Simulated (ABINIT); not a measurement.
# BiOCl (P4/nmm): G0W0 with ABINIT, start to end, part 3 of 3

Wanted: ground state, empty states, screening and self-energy for BiOCl (P4/nmm).

ABINIT 10.8.3; PBEsol and many-body steps on it, plane waves. Known limits of the many-body steps: not at the basis limit; screening head approximate; coarse k mesh.

So far. Step 3 (Bands along the symmetry lines): The gap is 2.249 eV, −0.080 eV from the run before at this level. Step 4 (Empty states on the mesh, 4×4×2 mesh, 176 bands): On this mesh the gap is 2.329 eV.

## 5. Screening, 4×4×2 mesh, 160 bands, screening to 81.6 eV

The RPA dielectric matrix is built and inverted for each q.

This step: RPA screening on PBEsol with spin-orbit coupling, plane waves, norm-conserving pseudopotentials.

File run.abi:

```
acell 3*1.0 Angstrom
rprim 
  3.885510000000 0.000000000000 0.000000000000
  0.000000000000 3.885510000000 0.000000000000
  0.000000000000 0.000000000000 7.348900000000
ntypat 3
znucl 83 17 8
natom 6
typat 1 1 2 2 3 3
xred 
  0.500000000000 0.000000000000 0.329040000000
  0.000000000000 0.500000000000 0.670960000000
  0.000000000000 0.500000000000 0.147200000000
  0.500000000000 0.000000000000 0.852800000000
  0.000000000000 0.000000000000 0.500000000000
  0.500000000000 0.500000000000 0.500000000000
pp_dirpath "pseudos"
pseudos "Bi.upf, Cl.upf, O.upf"
ecut 42
nspinor 2
ngkpt 4 4 2
nshiftk 1
shiftk 0 0 0
kptopt 1
chksymbreak 0
istwfk *1
occopt 1
irdwfk 1
optdriver 3
nband 160
ecuteps 3
inclvkb 0
awtr 1
symchi 1
indata_prefix "in"
outdata_prefix "out"
tmpdata_prefix "tmp"
```

Command:

```sh
$ OMP_NUM_THREADS=1 mpirun -n 4 abinit run.abi > log
```

Numbers of over 12 decimals in the logs are rounded to 6 here.

What it wrote:

```text
.Version 10.8.3 of ABINIT. v10.8.2 released Aug 2026.

 Symmetries : space group P4/n m m (#129); Bravais tP (primitive tetrag.)
[... echo of the input left out ...]
== DATASET  1 ==================================================================
-   mpi_nproc: 4, omp_nthreads: 1 (-1 if OMP is not activated)

--- !DatasetInfo
iteration_state: {dtset: 1, }
dimensions: {natom: 6, nkpt: 12, mband: 160, nsppol: 1, nspinor: 2, nspden: 1, mpw: 9764, }
cutoff_energies: {ecut:  42.0, pawecutdg:  -1.0, }
electrons: {nelect:   7.20000000E+01, charge:   0.00000000E+00, occopt:   1.00000000E+00, tsmear:   1.00000000E-02, }

 SCREENING: Calculation of the susceptibility and dielectric matrices

 Based on a program developped by R.W. Godby, V. Olevano, G. Onida, and L. Reining.
 Incorporated in ABINIT by V. Olevano, G.-M. Rignanese, and M. Torrent.
.Using double precision arithmetic ; gwpc =  8

[... cell and pseudopotentials left out ...]
--------------------------------------------------------------------------------

 ==== K-mesh for the wavefunctions ====
 Number of points in the irreducible wedge :    12
[... list of points left out ...]
 Together with 16 symmetry operations and time-reversal symmetry
 yields    32 points in the full Brillouin Zone.

 ==== Q-mesh for the screening function ====
 Number of points in the irreducible wedge :    12
[... list of points left out ...]
 Together with 16 symmetry operations and time-reversal symmetry
 yields    32 points in the full Brillouin Zone.

 setmesh: FFT mesh size selected  =    30x   30x   54
          total number of points  =        48600

 vcoul_init : cutoff-mode = AUXILIARY_FUNCTION
 q-points for optical limit:   1
     1)      0.000010    0.000020    0.000030

- screening: taking advantage of time-reversal symmetry
- Maximum band index for partially occupied states nbvw = 72
- Remaining bands to be divided among processors   nbcw = 88
- Number of bands treated by each node ~22

 Number of electrons calculated from density =   72.0000; Expected =   72.0000
 average of density, n =  0.096165
 r_s =    1.3540
 omega_plasma =   29.9133 [eV]

 calculating chi0 at frequencies [eV] :
  1    0.000000E+00    0.000000E+00
  2    0.000000E+00    2.991330E+01

--------------------------------------------------------------------------------
  q-point number  1        q = ( 0.000000, 0.000000, 0.000000) [r.l.u.]
--------------------------------------------------------------------------------
[... chi0 elements left out ...]
 For q-point:  0.000010 0.000020 0.000030
  dielectric constant =   7.6176
  dielectric constant without local fields =   8.6204

  Average fulfillment of the sum rule on Im[epsilon] for q-point    1 :     35.98  [%]
[... wings left out ...]
  q-point number  2        q = ( 0.250000, 0.000000, 0.000000) [r.l.u.]
--------------------------------------------------------------------------------
[... chi0 elements left out ...]
  Average fulfillment of the sum rule on Im[epsilon] for q-point    2 :     45.98  [%]

 [... 10 further q-points ...]
```

Run time: 13 min. Hardware: 4 MPI ranks of Arm Neoverse V1, shared host; peak memory 8.2 GiB; 52 min of CPU time.

Numbers from this step:

```yaml
eps_infinity_with_local_fields_on_this_mesh_along_the_program_s_q_direction: 7.618
the_same_without_local_fields: 8.620
plasma_frequency: 29.91 eV
plane_waves_in_the_screening_matrix: 179
```

Local fields lower ε∞ by 12 %. On a Γ-centred mesh this coarse the value itself is usually too large, while a short band sum pulls it down.

## 6. Self-energy, 4×4×2 mesh, 160 bands, screening to 81.6 eV

The self-energy is evaluated for the states that the input lists, and the levels follow from it, in one-shot runs by the linearised quasiparticle equation.

This step: G0W0 on PBEsol with spin-orbit coupling, plane waves, norm-conserving pseudopotentials.

run.abi, as its differences from that of step 5:

```diff
@@ -28,8 +28,19 @@
 irdwfk 1
-optdriver 3
+optdriver 4
 nband 160
+gwcalctyp 0
+ecutsigx 42
+symsigma 0
+nkptgw 3
+kptgw 
+  0.5000000000 0.0000000000 0.5000000000
+  0.0000000000 0.0000000000 0.5000000000
+  0.0000000000 0.0000000000 0.0000000000
+bdgw 
+  69 76
+  69 76
+  69 76
 ecuteps 3
-inclvkb 0
-awtr 1
-symchi 1
+irdscr 1
+ppmodel 1
 indata_prefix "in"
```

What it wrote:

```text
.Version 10.8.3 of ABINIT. v10.8.2 released Aug 2026.

 Symmetries : space group P4/n m m (#129); Bravais tP (primitive tetrag.)
[... echo of the input left out ...]
== DATASET  1 ==================================================================
-   mpi_nproc: 4, omp_nthreads: 1 (-1 if OMP is not activated)

--- !DatasetInfo
iteration_state: {dtset: 1, }
dimensions: {natom: 6, nkpt: 12, mband: 160, nsppol: 1, nspinor: 2, nspden: 1, mpw: 9764, }
cutoff_energies: {ecut:  42.0, pawecutdg:  -1.0, }
electrons: {nelect:   7.20000000E+01, charge:   0.00000000E+00, occopt:   1.00000000E+00, tsmear:   1.00000000E-02, }

 SIGMA: Calculation of the GW corrections

 Based on a program developped by R.W. Godby, V. Olevano, G. Onida, and L. Reining.
 Incorporated in ABINIT by V. Olevano, G.-M. Rignanese, and M. Torrent.
.Using double precision arithmetic ; gwpc =  8

[... cell and pseudopotentials left out ...]
--------------------------------------------------------------------------------

 ==== K-mesh for the wavefunctions ====
 Number of points in the irreducible wedge :    12
[... list of points left out ...]
 Together with 16 symmetry operations and time-reversal symmetry
 yields    32 points in the full Brillouin Zone.

 ==== Q-mesh for screening function ====
 Number of points in the irreducible wedge :    12
[... list of points left out ...]
 Together with 16 symmetry operations and time-reversal symmetry
 yields    32 points in the full Brillouin Zone.

 vcoul_init : cutoff-mode = AUXILIARY_FUNCTION
 q-points for optical limit:   1
     1)      0.000010    0.000020    0.000030
 setmesh: FFT mesh size selected  =    48x   48x   90
          total number of points  =       207360

 Number of electrons calculated from density =   72.0000; Expected =   72.0000
 average of density, n =  0.096165
 r_s =    1.3540
 omega_plasma =   29.9133 [eV]

 === KS Band Gaps ===
  >>>> For spin  1
   Minimum direct gap =   2.6062 [eV], located at k-point      :   0.0000  0.0000  0.5000
   Fundamental gap    =   2.3290 [eV], Top of valence bands at :   0.5000  0.0000  0.5000
                                       Bottom of conduction at :   0.0000  0.0000  0.5000
 SIGMA fundamental parameters:
 PLASMON POLE MODEL  1
 number of plane-waves for SigmaX                 9725
 number of plane-waves for SigmaC and W            179
 number of plane-waves for wavefunctions          9725
 number of bands                                   160
 number of independent spin polarizations            1
 number of spinorial components                      2
 number of k-points in IBZ                          12
 number of q-points in IBZ                          12
 number of symmetry operations                      16
 number of k-points in BZ                           32
 number of q-points in BZ                           32
 number of frequencies for dSigma/dE                 9
 frequency step for dSigma/dE [eV]                0.25
 number of omega for Sigma on real axis              0
 max omega for Sigma on real axis  [eV]           0.00
 zcut for avoiding poles [eV]                     0.10

 EPSILON^-1 parameters (SCR file):
 dimension of the eps^-1 matrix on file            179
 dimension of the eps^-1 matrix used               179
 number of plane-waves for wavefunctions          9725
 number of bands                                   160
 number of q-points in IBZ                          12
 number of frequencies                               2
 number of real frequencies                          1
 number of imag frequencies                          1

 matrix elements of self-energy operator (all in [eV])

 Perturbative Calculation

--- !SelfEnergy_ee
iteration_state: {dtset: 1, }
kpoint     : [   0.500,    0.000,    0.500, ]
spin       : 1
KS_gap     :    3.673
QP_gap     :    5.044
Delta_QP_KS:    1.371
data: !SigmaeeData |
     Band     E0 <VxcDFT>   SigX SigC(E0)      Z dSigC/dE  Sig(E)    E-E0       E
       69   5.695 -16.291 -19.670   3.440   0.792  -0.262 -16.243   0.048   5.743
       70   5.695 -16.291 -19.670   3.440   0.792  -0.262 -16.243   0.048   5.743
       71   5.695 -16.291 -19.670   3.440   0.792  -0.262 -16.243   0.048   5.743
       72   5.695 -16.291 -19.670   3.440   0.792  -0.262 -16.243   0.048   5.743
       73   9.368 -15.124 -11.091  -2.292   0.815  -0.227 -13.705   1.419  10.787
       74   9.368 -15.124 -11.091  -2.292   0.815  -0.227 -13.705   1.419  10.787
       75   9.368 -15.124 -11.091  -2.292   0.815  -0.227 -13.705   1.419  10.787
       76   9.368 -15.124 -11.091  -2.292   0.815  -0.227 -13.705   1.419  10.787

--- !SelfEnergy_ee
iteration_state: {dtset: 1, }
kpoint     : [   0.000,    0.000,    0.500, ]
spin       : 1
KS_gap     :    2.606
QP_gap     :    3.990
Delta_QP_KS:    1.384
data: !SigmaeeData |
     Band     E0 <VxcDFT>   SigX SigC(E0)      Z dSigC/dE  Sig(E)    E-E0       E
       69   5.337 -18.156 -22.141   4.297   0.774  -0.292 -17.914   0.242   5.579
       70   5.337 -18.156 -22.141   4.297   0.774  -0.292 -17.914   0.242   5.579
[...]
--- !SelfEnergy_ee
iteration_state: {dtset: 1, }
kpoint     : [   0.000,    0.000,    0.000, ]
spin       : 1
KS_gap     :    3.469
QP_gap     :    4.610
Delta_QP_KS:    1.141
data: !SigmaeeData |
     Band     E0 <VxcDFT>   SigX SigC(E0)      Z dSigC/dE  Sig(E)    E-E0       E
[...]
72   4.995 -16.201 -19.649   3.544   0.790  -0.266 -16.125   0.076   5.072
       73   8.464 -13.894  -9.929  -2.497   0.829  -0.206 -12.677   1.217   9.681
       74   8.464 -13.894  -9.929  -2.497   0.829  -0.206 -12.677   1.217   9.681
       75   8.744 -14.481 -10.777  -2.111   0.821  -0.218 -13.172   1.309  10.053
       76   8.744 -14.481 -10.777  -2.111   0.821  -0.218 -13.172   1.309  10.053

== END DATASET(S) ==============================================================
================================================================================

 -outvars: echo values of variables after computation  --------
           etotal      0.0000000000E+00
            nband         160
             nkpt          12
          spgroup         129
 [... the other variables as echoed above ...]

 Calculation completed.
```

The job ended after 4.5 min (4 MPI ranks; peak memory 7.4 GiB).

This step gave:

* G0W0 gap on the points computed: 3.381 eV
* starting gap on the mesh: 2.329 eV
* k of the valence top: 0.5, 0, 0.5
* k of the conduction bottom: 0, 0, 0.5
* Z at the valence top: 0.792
* Z at the conduction bottom: 0.832
* least direct G0W0 gap on the computed points: 3.545 eV

The gap on the mesh goes from 2.33 eV to 3.38 eV, a correction of +1.05 eV.

Limits: finite bands, cutoff and mesh; screening head approximate; coarse k mesh. v1 is the top filled band, c1 the lowest empty one. Levels before and after the correction, in eV, zero at the valence-band top of each column:

|  | conduction bottom | valence top |
| --- | --- | --- |
| Kohn-Sham | 2.33 | 0.00 |
| G0W0 | 3.38 | 0.00 |

|  | level | energy (eV) |
| --- | --- | --- |
| Kohn-Sham | (0.5 0 0.5) v3-v1 | 0.000 |
| Kohn-Sham | (0.5 0 0.5) c1-c3 | 3.674 |
| Kohn-Sham | (0 0 0.5) v3 | -0.358 |
| Kohn-Sham | (0 0 0.5) v2-v1 | -0.277 |
| Kohn-Sham | (0 0 0.5) c1-c2 | 2.329 |
| Kohn-Sham | (0 0 0.5) c3 | 2.448 |
| G0W0 | (0.5 0 0.5) v3-v1 | 0.000 |
| G0W0 | (0.5 0 0.5) c1-c3 | 5.044 |
| G0W0 | (0 0 0.5) v3 | -0.164 |
| G0W0 | (0 0 0.5) v2-v1 | -0.609 |
| G0W0 | (0 0 0.5) c1-c2 | 3.381 |
| G0W0 | (0 0 0.5) c3 | 3.684 |

## 7. Where the time went

Times are wall times on 4 MPI ranks of Arm Neoverse V1, shared host, good to a factor of about two.

| step | time | share | memory (GiB) |
| --- | --- | --- | --- |
| ground state | 9 min | 19 % | 0.81 |
| bands along the symmetry lines | 11 min | 23 % | 1.4 |
| empty states on the mesh | 11 min | 22 % | 1 |
| screening | 13 min | 27 % | 8.2 |
| self-energy | 4.5 min | 9 % | 7.4 |

## 8. What came out

- PBEsol gap: 2.25 eV, indirect
- G0W0 gap on the mesh: 3.38 eV
- G0W0 gap over the zone (rigid shift): 3.30 eV
- GW settings: 4×4×2 mesh, 160 bands, screening to 81.6 eV, Godby-Needs plasmon pole
- known limits: not at the basis limit; screening head approximate; coarse k mesh

In words: G0W0 moves the gap on the mesh from 2.33 eV to 3.38 eV (+1.05 eV), with Z of 0.79 and 0.83 at the edges. The mesh misses the band edges by 0.08 eV in all; a rigid shift gives 3.30 eV for the zone. Local fields lower the RPA ε∞ on this mesh from 8.62 to 7.62; a Γ-centred mesh this coarse tends to raise both, most where the direct gap is narrow, while a short band sum lowers them. Only 3 of the mesh's irreducible points were corrected, so a valley elsewhere could overtake. Against experiment, by G0W0@PBEsol: the gap of 3.30 eV lies −0.06 eV from the measured 3.36 eV (optical, 2021); the gap of 3.30 eV lies −0.14 eV from the measured 3.44 eV (optical, 2022). An exciton line or allowed optical edge lies below the quasiparticle gap by the binding energy; a forbidden edge can push the onset above it. The calculation has static nuclei and no excitons; a measured gap holds zero-point and thermal motion, which mostly lowers it. Bands and cutoff are finite, so the gap is not at the basis limit. The miss can reach some tenths of an eV and take either sign; the mesh is an error of its own. In the G0W0 run levels were corrected at 3 k points alone, so a gap called «on the mesh» is the least over those, and an edge elsewhere would be missed. A denser mesh or path gives a starting gap of 2.25 eV: the GW mesh misses a band edge, so its gaps are not the fundamental one. The 4×4×2 mesh is coarse for this cell, which bears on the long-range parts of exchange and screening. The long-wavelength limit of the screening leaves out the non-local commutator, which shifts ε∞.

[Paths, hosts, dates, memory and timing lines, banners, echoed tables and standing remarks are left out of the program output.]

[Logs are printed without paths, hosts, clocks, repeated set-up lines and the standing remarks that a program may print on its own settings, such as how far it seeks lower states.]

[Runs of the session that timed out or met a known fault of the program may be left out.]

[Hosts, paths, dates, database ids (printed as entryN), source tags and the programs' standing remarks are cut or masked in the printed files.]

[G0W0 gaps are taken among the corrected bands and points alone; a level outside them can change the order at an edge.]

[Where the unnamed code stands beside ABINIT at settings called matched, ABINIT's density can come from a denser mesh and the files from another edition; pairs whose starting gaps differed by over 0.03 eV were left out, so agreement reads better than it is.]
